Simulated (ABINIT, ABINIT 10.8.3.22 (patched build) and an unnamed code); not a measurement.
**Excitons of H4C (I-43m): kernels and approximations**

Aim: the absorption spectrum of H4C (I-43m) with electron-hole interaction, and what each part of the kernel does.

Main program and level: ABINIT 10.8.3.22 (patched build) and the unnamed code; LDA and many-body steps on it, plane waves.

**1. Set-up**

It takes space group I-43m (No. 217, cubic). Conventional cell: a = 4.958 Å, b = 4.958 Å, c = 4.958 Å, α = 90.00°, β = 90.00°, γ = 90.00°. H has 1 C at 1.09 Å nearest. Nearest to C lie 4 H at 1.09 Å. Farther neighbours are not listed.

The cell and positions are those that the Materials Project relaxed with its own functionals (PBE, PBE+U or r2SCAN), kept fixed.

**2. Empty states on the mesh, 4×4×4 mesh, 37 bands**

This step: ABINIT 10.8.3.22 (patched build); DFT, LDA, plane waves, norm-conserving pseudopotentials.

The sums over transitions need many empty states on a uniform mesh; this step solves for them.

Input file run.abi:

```
acell 3*1.0 Angstrom
rprim 
  -2.478924680900 2.478924680900 2.478924680900
  2.478924680900 -2.478924680900 2.478924680900
  2.478924680900 2.478924680900 -2.478924680900
ntypat 2
znucl 1 6
natom 5
typat 1 1 1 1 2
xred 
  0.000000000000 0.000000000000 0.746312870000
  0.746312870000 0.000000000000 0.000000000000
  0.000000000000 0.746312870000 0.000000000000
  0.253687130000 0.253687130000 0.253687130000
  0.000000000000 0.000000000000 0.000000000000
pp_dirpath "pseudos"
pseudos "H.upf, C.upf"
ecut 37
ngkpt 4 4 4
nshiftk 1
shiftk 0 0 0
kptopt 1
chksymbreak 0
iscf -2
irdden 1
istwfk *1
nband 37
nbdbuf 4
tolwfr 1e-09
nstep 60
prtvol 0
indata_prefix "in"
outdata_prefix "out"
tmpdata_prefix "tmp"
```

Started as:

```sh
$ abinit run.abi > log
```

Numbers of over 12 decimals in the logs are rounded to 6 here.

The program printed:

```text
.Version 10.8.3.22 of ABINIT. v10.8.2 released Aug 2026.

 Symmetries : space group I-4 3 m (#217); Bravais cI (body-center cubic)
[... echo of the input left out ...]
== DATASET  1 ==================================================================
-   mpi_nproc: 1, omp_nthreads: -1 (-1 if OMP is not activated)

--- !DatasetInfo
iteration_state: {dtset: 1, }
dimensions: {natom: 5, nkpt: 8, mband: 37, nsppol: 1, nspinor: 1, nspden: 1, mpw: 4434, }
cutoff_energies: {ecut:  37.0, pawecutdg:  -1.0, }
[...]
0.59036    0.67893    0.67893    0.74308    0.74308    0.74308    0.88537    0.91486
   0.91486    0.91486    1.04885    1.16010    1.16010    1.16010    1.16338    1.16338
   1.16338    1.17351    1.17351    1.22097    1.22097
 prteigrs : prtvol=0 or 1, do not print more k-points.

== END DATASET(S) ==============================================================
================================================================================

 -outvars: echo values of variables after computation  --------
            nband          37
             nkpt           8
          spgroup         217
 [... the other variables as echoed above ...]

 Calculation completed.
```

The job ended after 18 s (1 MPI rank of Arm Neoverse V2, shared host; peak memory 0.08 GiB).

Numbers from this step:

```yaml
gap: 7.292 eV
k_of_the_valence_top: 0, 0, 0
k_of_the_conduction_bottom: 0, 0, 0
least_direct_gap: 7.292 eV
k_points_computed: 8
lowest_point_of_the_top_converged_band_above_the_valence_top: 34.81 eV
```

On this mesh the gap is 7.292 eV.

The density comes from a self-consistent run that is not shown.

**3. Screening, 4×4×4 mesh, 33 bands, screening to 98 eV**

The RPA dielectric matrix is built and inverted for each q.

This step: RPA screening on LDA, plane waves, norm-conserving pseudopotentials.

Edit run.abi of step 2 so:

```diff
@@ -23,10 +23,11 @@
 chksymbreak 0
-iscf -2
-irdden 1
 istwfk *1
-nband 37
-nbdbuf 4
-tolwfr 1e-09
-nstep 60
-prtvol 0
+occopt 1
+irdwfk 1
+optdriver 3
+nband 33
+ecuteps 3.6
+inclvkb 2
+awtr 1
+symchi 1
 indata_prefix "in"
```

Started as:

```sh
$ abinit run.abi > log
```

The program printed:

```text
.Version 10.8.3.22 of ABINIT. v10.8.2 released Aug 2026.

 Symmetries : space group I-4 3 m (#217); Bravais cI (body-center cubic)
[... echo of the input left out ...]
== DATASET  1 ==================================================================
-   mpi_nproc: 1, omp_nthreads: -1 (-1 if OMP is not activated)

--- !DatasetInfo
iteration_state: {dtset: 1, }
dimensions: {natom: 5, nkpt: 8, mband: 33, nsppol: 1, nspinor: 1, nspden: 1, mpw: 4434, }
cutoff_energies: {ecut:  37.0, pawecutdg:  -1.0, }
[...]
--------------------------------------------------------------------------------
[... chi0 elements left out ...]
 For q-point:  0.000010 0.000020 0.000030
  dielectric constant =   1.6092
  dielectric constant without local fields =   1.8116

  Average fulfillment of the sum rule on Im[epsilon] for q-point    1 :     55.13  [%]
[... wings left out ...]
  q-point number  2        q = ( 0.250000, 0.000000, 0.000000) [r.l.u.]
--------------------------------------------------------------------------------
[... chi0 elements left out ...]
  Average fulfillment of the sum rule on Im[epsilon] for q-point    2 :     76.12  [%]

 [... 6 further q-points ...]
```

Run time: 6.6 s. Hardware: 1 MPI rank; peak memory 0.15 GiB.

Numbers from this step:

- ε∞ with local fields, on this mesh, along the program's q direction: 1.609
- the same without local fields: 1.812
- plasma frequency: 13.45 eV
- plane waves in the screening matrix: 141

Local fields lower ε∞ by 11 %.

**4. Self-energy, 4×4×4 mesh, 33 bands, screening to 98 eV**

The self-energy is evaluated for the states that the input lists, and the levels follow from it, in one-shot runs by the linearised quasiparticle equation.

This step: G0W0 on LDA, plane waves, norm-conserving pseudopotentials.

Edit run.abi of step 3 so:

```diff
@@ -26,8 +26,15 @@
 irdwfk 1
-optdriver 3
+optdriver 4
 nband 33
+gwcalctyp 0
+ecutsigx 37
+symsigma 1
+nkptgw 1
+kptgw 
+  0.0000000000 0.0000000000 0.0000000000
+bdgw 
+  2 8
 ecuteps 3.6
-inclvkb 2
-awtr 1
-symchi 1
+irdscr 1
+ppmodel 1
 indata_prefix "in"
```

Started as:

```sh
$ abinit run.abi > log
```

The program printed:

```text
.Version 10.8.3.22 of ABINIT. v10.8.2 released Aug 2026.

 Symmetries : space group I-4 3 m (#217); Bravais cI (body-center cubic)
[... echo of the input left out ...]
== DATASET  1 ==================================================================
-   mpi_nproc: 1, omp_nthreads: -1 (-1 if OMP is not activated)

--- !DatasetInfo
iteration_state: {dtset: 1, }
dimensions: {natom: 5, nkpt: 8, mband: 33, nsppol: 1, nspinor: 1, nspden: 1, mpw: 4434, }
cutoff_energies: {ecut:  37.0, pawecutdg:  -1.0, }
[...]
6   5.306  -8.475  -3.483  -1.995   0.890  -0.124  -5.808   2.666   7.972
        7   5.306  -8.475  -3.483  -1.995   0.890  -0.124  -5.808   2.666   7.972
        8   5.306  -8.475  -3.483  -1.995   0.890  -0.124  -5.808   2.666   7.972

== END DATASET(S) ==============================================================
================================================================================

 -outvars: echo values of variables after computation  --------
           etotal      0.0000000000E+00
            nband          33
             nkpt           8
          spgroup         217
 [... the other variables as echoed above ...]

 Calculation completed.
```

Elapsed: 3.5 s, on 1 MPI rank; peak memory 0.16 GiB.

This step gave:

```
G0W0 gap on the points computed              : 11.62 eV
starting gap on the mesh                     : 7.292 eV
k of the valence top                         : 0, 0, 0
k of the conduction bottom                   : 0, 0, 0
least direct G0W0 gap on the computed points : 11.62 eV
```

The gap on the mesh goes from 7.29 eV to 11.62 eV, a correction of +4.32 eV.

The gap opens by 4.325 eV; the next steps shift the empty bands rigidly by 4.325 eV.

**5. Excitons**

Optical absorption needs the electron-hole interaction, solved here in a basis of vertical transitions on the mesh.

This step: Bethe-Salpeter equation on LDA with a scissors shift, plane waves, norm-conserving pseudopotentials.

Edit run.abi of step 4 so:

```diff
@@ -26,15 +26,17 @@
 irdwfk 1
-optdriver 4
-nband 33
-gwcalctyp 0
-ecutsigx 37
-symsigma 1
-nkptgw 1
-kptgw 
-  0.0000000000 0.0000000000 0.0000000000
-bdgw 
-  2 8
+optdriver 99
+bs_calctype 1
+mbpt_sciss 4.325 eV
+bs_loband 2
+nband 8
+bs_exchange_term 1
+bs_coulomb_term 11
+bs_coupling 0
+bs_algorithm 1
+bs_freq_mesh 0 18 0.1 eV
+zcut 0.15 eV
 ecuteps 3.6
+ecutwfn 18.5
+inclvkb 2
 irdscr 1
-ppmodel 1
 indata_prefix "in"
```

Started as:

```sh
$ abinit run.abi > log
```

The program printed:

```text
.Version 10.8.3.22 of ABINIT. v10.8.2 released Aug 2026.

 Symmetries : space group I-4 3 m (#217); Bravais cI (body-center cubic)
[... echo of the input left out ...]
== DATASET  1 ==================================================================
-   mpi_nproc: 1, omp_nthreads: -1 (-1 if OMP is not activated)

--- !DatasetInfo
iteration_state: {dtset: 1, }
dimensions: {natom: 5, nkpt: 8, mband: 8, nsppol: 1, nspinor: 1, nspden: 1, mpw: 1589, }
cutoff_energies: {ecut:  18.5, pawecutdg:  -1.0, }
electrons: {nelect:   8.00000000E+00, charge:   0.00000000E+00, occopt:   1.00000000E+00, tsmear:   1.00000000E-02, }

 Exciton: Calculation of dielectric properties by solving the Bethe-Salpeter equation
 in frequency domain and reciprocal space on a transitions basis set.
 Based on a program developed by L. Reining, V. Olevano, F. Sottile,
 S. Albrecht, and G. Onida. Incorporated in ABINIT by M. Giantomassi.

.Using double precision arithmetic ; gwpc =  8

[... cell and pseudopotentials left out ...]
--------------------------------------------------------------------------------

 ==== K-mesh for the wavefunctions ====
 Number of points in the irreducible wedge :     8
[... list of points left out ...]
 Together with 24 symmetry operations and time-reversal symmetry
 yields    64 points in the full Brillouin Zone.

 ==== Q-mesh for the screening function ====
 Number of points in the irreducible wedge :     8
[... list of points left out ...]
 Together with 24 symmetry operations and time-reversal symmetry
 yields    64 points in the full Brillouin Zone.

 vcoul_init : cutoff-mode = AUXILIARY_FUNCTION
 q-points for optical limit:   1
     1)      0.000010    0.000020    0.000030
 setmesh: FFT mesh size selected  =    20x   20x   20
          total number of points  =         8000

 ==== Fundamental parameters for the solution of the Bethe-Salpeter equation: ====
 Algorithm: Direct diagonalization.
 Dimension of the v, W matrices,  npweps  = 141
 Cutoff for the wavefunctions,    npwwfn  = 1553
 Number of k-points in the IBZ,   nkibz   = 8
 Highest empty band included,     nband   = 8
 === Spin UP ===
 Number of resonant transitions          768
 Lowest occupied state                   2
 Highest occupied state                  4
 Lowest unoccupied state                 5
 Highest unoccupied state                8
 Minimum frequency [eV]           Emin    =   0.00
 Maximum frequency [eV]           Emax    =  18.00
 Frequency step [eV]              dE      =   0.10
 Lorentzian broadening [eV]       eta     =   0.15
 RPA L0 with KS energies and KS wavefunctions
 Scissors operator energy [eV] =          4.33
 Local fields effects (v term) included
 Excitonic effects (W term) included
 Full W_GG' included
 W is read from an external SCR file
 Resonant-only calculation (Hermitian case)

 Calculating epsilon_Macro(q-->0,w), along the following directions:
 q = (  1.054380  0.000000  0.000000) [r.l.u.]
 q = (  0.000000  1.054380  0.000000) [r.l.u.]
 q = (  0.000000  0.000000  1.054380) [r.l.u.]
 q = ( -0.745560  0.745560  0.745560) [r.l.u.]
 q = (  0.745560 -0.745560  0.745560) [r.l.u.]
 q = (  0.745560  0.745560 -0.745560) [r.l.u.]
 Number of electrons calculated from density =    7.9980; Expected =    8.0000
 average of density, n =  0.019451
 r_s =    2.3067
 omega_plasma =   13.4531 [eV]

. Writing resonant excitonic Hamiltonian on file out_BSR; file size=   0.00 [Gb].
 Direct diagonalization of the resonant excitonic Hamiltonian, Matrix size= 768
. Using LAPACK sequential version.
 Excitonic eigenvalues in eV up to n=   32
   9.44721   9.45464   9.48802  10.44408  10.45360  10.48274  10.69420  10.70007
  10.74221  10.74447  10.74553  10.86733  10.89075  10.89493  11.04463  11.05426
  11.06084  11.10544  11.11936  11.12856  11.13261  11.14115  11.14174  11.16879
  11.17940  11.24810  11.24869  11.25309  11.37446  11.38642  11.39006  11.46591

 First excitonic eigenvalue=    9.45 [eV]
 Last  excitonic eigenvalue=   18.86 [eV]

 GW  direct gap      11.62  0.00 [eV]
 EXC direct gap       9.45  0.00 [eV]
 EXC binding energy   2.17  0.00 [eV]

 Excitonic eigenvalues up to the GW energy gap [eV]
  1 (  9.45  0.00)
  2 (  9.45  0.00)
  3 (  9.49  0.00)
  4 ( 10.44  0.00)
  5 ( 10.45  0.00)
  6 ( 10.48  0.00)
[...]
38 ( 11.52  0.00)
 39 ( 11.52  0.00)
 40 ( 11.61  0.00)

 Macroscopic dielectric function:
 omega [eV] <KS_RPA_nlf>  <GW_RPA_nlf>  <BSE>
   0.0000   1.5759   0.0000   1.4112   0.0000   1.5088   0.0000
   0.1000   1.5759   0.0002   1.4112   0.0001   1.5088   0.0001
   0.2000   1.5761   0.0003   1.4112   0.0001   1.5089   0.0002
   0.3000   1.5763   0.0005   1.4113   0.0002   1.5091   0.0003
   0.4000   1.5767   0.0006   1.4114   0.0002   1.5093   0.0004
   0.5000   1.5771   0.0008   1.4116   0.0003   1.5097   0.0005
   0.6000   1.5777   0.0009   1.4118   0.0003   1.5101   0.0007
   0.7000   1.5784   0.0011   1.4120   0.0004   1.5105   0.0008
   0.8000   1.5792   0.0012   1.4123   0.0004   1.5111   0.0009
   0.9000   1.5800   0.0014   1.4126   0.0005   1.5117   0.0010

 Writing KS-RPA macroscopic dielectric function without local fields to file: out_RPA_NLF_MDF
 Writing GW-RPA macroscopic dielectric function without local fields to file: out_GW_NLF_MDF
 Writing EXC Macroscopic dielectric function to file: out_EXC_MDF

== END DATASET(S) ==============================================================
================================================================================

 -outvars: echo values of variables after computation  --------
           etotal      0.0000000000E+00
            nband           8
             nkpt           8
          spgroup         217
 [... the other variables as echoed above ...]

 Calculation completed.
```

Run time: 26 s. Hardware: 1 MPI rank; peak memory 0.08 GiB.

This step gave:

```
direct gap of the transition levels                            : 11.62 eV
transitions in the window                                      : 768
first strong exciton (over a fiftieth of the strongest listed) : 9.447 eV
lowest state                                                   : 9.447 eV
binding of the lowest state below the direct gap               : 2.170 eV
Coulomb term of one mesh cell                                  : 1.615 eV
```

The binding is 1.3 times the screened Coulomb term of one mesh cell (1.61 eV), so it is not shown settled.

The lowest state lies at 9.447 eV, 2.170 eV under the direct gap.

Lines within 3 meV are set at the lowest of them, and the highest group, which the list may cut short, is left out. Lines of the exciton spectrum (strongest = 100):

| position (eV) | lines merged | oscillator strength, relative |
| --- | --- | --- |
| 9.447 | 1 | 99 |
| 9.455 | 1 | 100 |
| 9.488 | 1 | 83 |
| 10.444 | 1 | 32 |
| 10.454 | 1 | 31 |
| 10.483 | 1 | 25 |
| 10.694 | 1 | 0.1 |
| 10.700 | 1 | 0.1 |
| 10.742 | 3 | 0.0 |
| 10.867 | 1 | 1.5 |
| 10.891 | 1 | 0.8 |
| 10.895 | 1 | 0.8 |
| 11.045 | 1 | 0.1 |

The ε₂ has structure finer than the step of the table below, so its rows give means over 0.5 eV, whole bins alone (the curve runs from 0 to 18 eV). Peaks (eV: height): BSE 9.50: 3.23, 10.50: 1.15, 11.60: 2.47, 13.50: 2.68, 15.10: 1.25; no electron-hole interaction 12.60: 1.36, 13.90: 2.54, 15.40: 4.19, 16.70: 2.23; Kohn-Sham, no shift 8.30: 1.35, 9.60: 2.57, 11.00: 4.30, 12.30: 2.21.

Mean over the three Cartesian directions of q; broadening 0.15 eV; transition window only. Limits: finite bands, cutoff and mesh; exciton not shown settled in the k mesh. ε₂ against photon energy; means over each step:

| photon energy (eV) | BSE | no electron-hole interaction | Kohn-Sham, no shift |
| --- | --- | --- | --- |
| 0.5 | 5.4e-4 | 2.8e-4 | 7.8e-4 |
| 1.0 | 0.00110 | 5.4e-4 | 0.00156 |
| 1.5 | 0.00170 | 8.3e-4 | 0.00242 |
| 2.0 | 0.00234 | 0.00112 | 0.00332 |
| 2.5 | 0.00303 | 0.00143 | 0.00439 |
| 3.0 | 0.00381 | 0.00177 | 0.00558 |
| 3.5 | 0.00470 | 0.00214 | 0.00702 |
| 4.0 | 0.00579 | 0.00252 | 0.00881 |
| 4.5 | 0.00710 | 0.00300 | 0.0111 |
| 5.0 | 0.00871 | 0.00350 | 0.0141 |
| 5.5 | 0.0108 | 0.00404 | 0.0186 |
| 6.0 | 0.0136 | 0.00468 | 0.0257 |
| 6.5 | 0.0176 | 0.00546 | 0.0405 |
| 7.0 | 0.0237 | 0.00640 | 0.121 |
| 7.5 | 0.0341 | 0.00753 | 0.202 |
| 8.0 | 0.0548 | 0.00895 | 0.578 |
| 8.5 | 0.112 | 0.0108 | 0.820 |
| 9.0 | 0.485 | 0.0132 | 0.581 |
| 9.5 | 2.10 | 0.0166 | 1.89 |
| 10.0 | 0.512 | 0.0216 | 0.973 |
| 10.5 | 0.819 | 0.0303 | 1.18 |
| 11.0 | 0.464 | 0.0524 | 3.56 |
| 11.5 | 1.64 | 0.186 | 3.01 |
| 12.0 | 1.60 | 0.201 | 1.67 |
| 12.5 | 1.44 | 0.909 | 1.77 |
| 13.0 | 1.89 | 0.543 | 0.757 |
| 13.5 | 2.48 | 0.973 | 0.656 |
| 14.0 | 1.82 | 1.83 | 0.421 |
| 14.5 | 0.680 | 0.749 | 0.418 |
| 15.0 | 0.988 | 1.98 | 0.420 |
| 15.5 | 0.711 | 3.72 | 0.205 |
| 16.0 | 0.433 | 2.40 | 0.0943 |
| 16.5 | 0.293 | 1.82 | 0.0416 |
| 17.0 | 0.206 | 1.40 | 0.0223 |
| 17.5 | 0.259 | 0.562 | 0.0163 |

**6. Triplet (no exchange term)**

Edit run.abi of step 5 so:

```diff
@@ -30,4 +30,4 @@
 bs_loband 2
-nband 8
-bs_exchange_term 1
+nband 6
+bs_exchange_term 0
 bs_coulomb_term 11
@@ -35,3 +35,3 @@
 bs_algorithm 1
-bs_freq_mesh 0 18 0.1 eV
+bs_freq_mesh 0 16 0.1 eV
 zcut 0.15 eV
```

Started as:

```sh
$ abinit run.abi > log
```

The program printed:

```text
.Version 10.8.3.22 of ABINIT. v10.8.2 released Aug 2026.

 Symmetries : space group I-4 3 m (#217); Bravais cI (body-center cubic)
[... echo of the input left out ...]
== DATASET  1 ==================================================================
-   mpi_nproc: 1, omp_nthreads: -1 (-1 if OMP is not activated)

--- !DatasetInfo
iteration_state: {dtset: 1, }
dimensions: {natom: 5, nkpt: 8, mband: 6, nsppol: 1, nspinor: 1, nspden: 1, mpw: 1589, }
cutoff_energies: {ecut:  18.5, pawecutdg:  -1.0, }
electrons: {nelect:   8.00000000E+00, charge:   0.00000000E+00, occopt:   1.00000000E+00, tsmear:   1.00000000E-02, }

 Exciton: Calculation of dielectric properties by solving the Bethe-Salpeter equation
 in frequency domain and reciprocal space on a transitions basis set.
 Based on a program developed by L. Reining, V. Olevano, F. Sottile,
 S. Albrecht, and G. Onida. Incorporated in ABINIT by M. Giantomassi.

.Using double precision arithmetic ; gwpc =  8

[... cell and pseudopotentials left out ...]
--------------------------------------------------------------------------------

 ==== K-mesh for the wavefunctions ====
 Number of points in the irreducible wedge :     8
[... list of points left out ...]
 Together with 24 symmetry operations and time-reversal symmetry
 yields    64 points in the full Brillouin Zone.

 ==== Q-mesh for the screening function ====
 Number of points in the irreducible wedge :     8
[... list of points left out ...]
 Together with 24 symmetry operations and time-reversal symmetry
 yields    64 points in the full Brillouin Zone.

 vcoul_init : cutoff-mode = AUXILIARY_FUNCTION
 q-points for optical limit:   1
     1)      0.000010    0.000020    0.000030
 setmesh: FFT mesh size selected  =    20x   20x   20
[...]
average of density, n =  0.019451
 r_s =    2.3067
 omega_plasma =   13.4531 [eV]

. Writing resonant excitonic Hamiltonian on file out_BSR; file size=   0.00 [Gb].
 Direct diagonalization of the resonant excitonic Hamiltonian, Matrix size= 384
. Using LAPACK sequential version.
 Excitonic eigenvalues in eV up to n=   32
   9.30838   9.31481   9.34894  10.41575  10.42645  10.45187  10.72024  10.72758
  10.75726  10.76226  10.76580  10.86382  10.88223  10.88848  10.96607  11.06067
  11.06712  11.07172  11.11377  11.13037  11.13289  11.14492  11.15224  11.15630
  11.17973  11.24939  11.24987  11.25406  11.36740  11.38121  11.38574  11.47385

 First excitonic eigenvalue=    9.31 [eV]
 Last  excitonic eigenvalue=   15.16 [eV]

 GW  direct gap      11.62  0.00 [eV]
 EXC direct gap       9.31  0.00 [eV]
 EXC binding energy   2.31  0.00 [eV]

 Excitonic eigenvalues up to the GW energy gap [eV]
  1 (  9.31  0.00)
  2 (  9.31  0.00)
  3 (  9.35  0.00)
[...]
38 ( 11.53  0.00)
 39 ( 11.53  0.00)

 Macroscopic dielectric function:
 omega [eV] <KS_RPA_nlf>  <GW_RPA_nlf>  <BSE>
   0.0000   1.3426   0.0000   1.2391   0.0000   1.2998   0.0000
   0.1000   1.3426   0.0001   1.2391   0.0000   1.2998   0.0001
   0.2000   1.3427   0.0002   1.2391   0.0001   1.2999   0.0001
[...]
0.8000   1.3449   0.0009   1.2398   0.0003   1.3014   0.0006
   0.9000   1.3455   0.0010   1.2400   0.0003   1.3018   0.0007

 Writing KS-RPA macroscopic dielectric function without local fields to file: out_RPA_NLF_MDF
 Writing GW-RPA macroscopic dielectric function without local fields to file: out_GW_NLF_MDF
 Writing EXC Macroscopic dielectric function to file: out_EXC_MDF

== END DATASET(S) ==============================================================
================================================================================

 -outvars: echo values of variables after computation  --------
           etotal      0.0000000000E+00
            nband           6
             nkpt           8
          spgroup         217
 [... the other variables as echoed above ...]

 Calculation completed.
```

Wall time 7.7 s (1 MPI rank); peak memory 0.08 GiB.

The lowest triplet lies at 9.308 eV; without spin-orbit coupling triplets are dark, so no spectrum is read.

(Part 1 of 3 ends here.)

[Paths, hosts, dates, memory and timing lines, banners, echoed tables and standing remarks are left out of the program output.]

[Logs are printed without paths, hosts, clocks, repeated set-up lines and the standing remarks that a program may print on its own settings, such as how far it seeks lower states.]

[Runs of the session that timed out or met a known fault of the program may be left out.]

[Hosts, paths, dates, database ids (printed as entryN), source tags and the programs' standing remarks are cut or masked in the printed files.]

[G0W0 gaps are taken among the corrected bands and points alone; a level outside them can change the order at an edge.]

[Where the unnamed code stands beside ABINIT at settings called matched, ABINIT's density can come from a denser mesh and the files from another edition; pairs whose starting gaps differed by over 0.03 eV were left out, so agreement reads better than it is.]
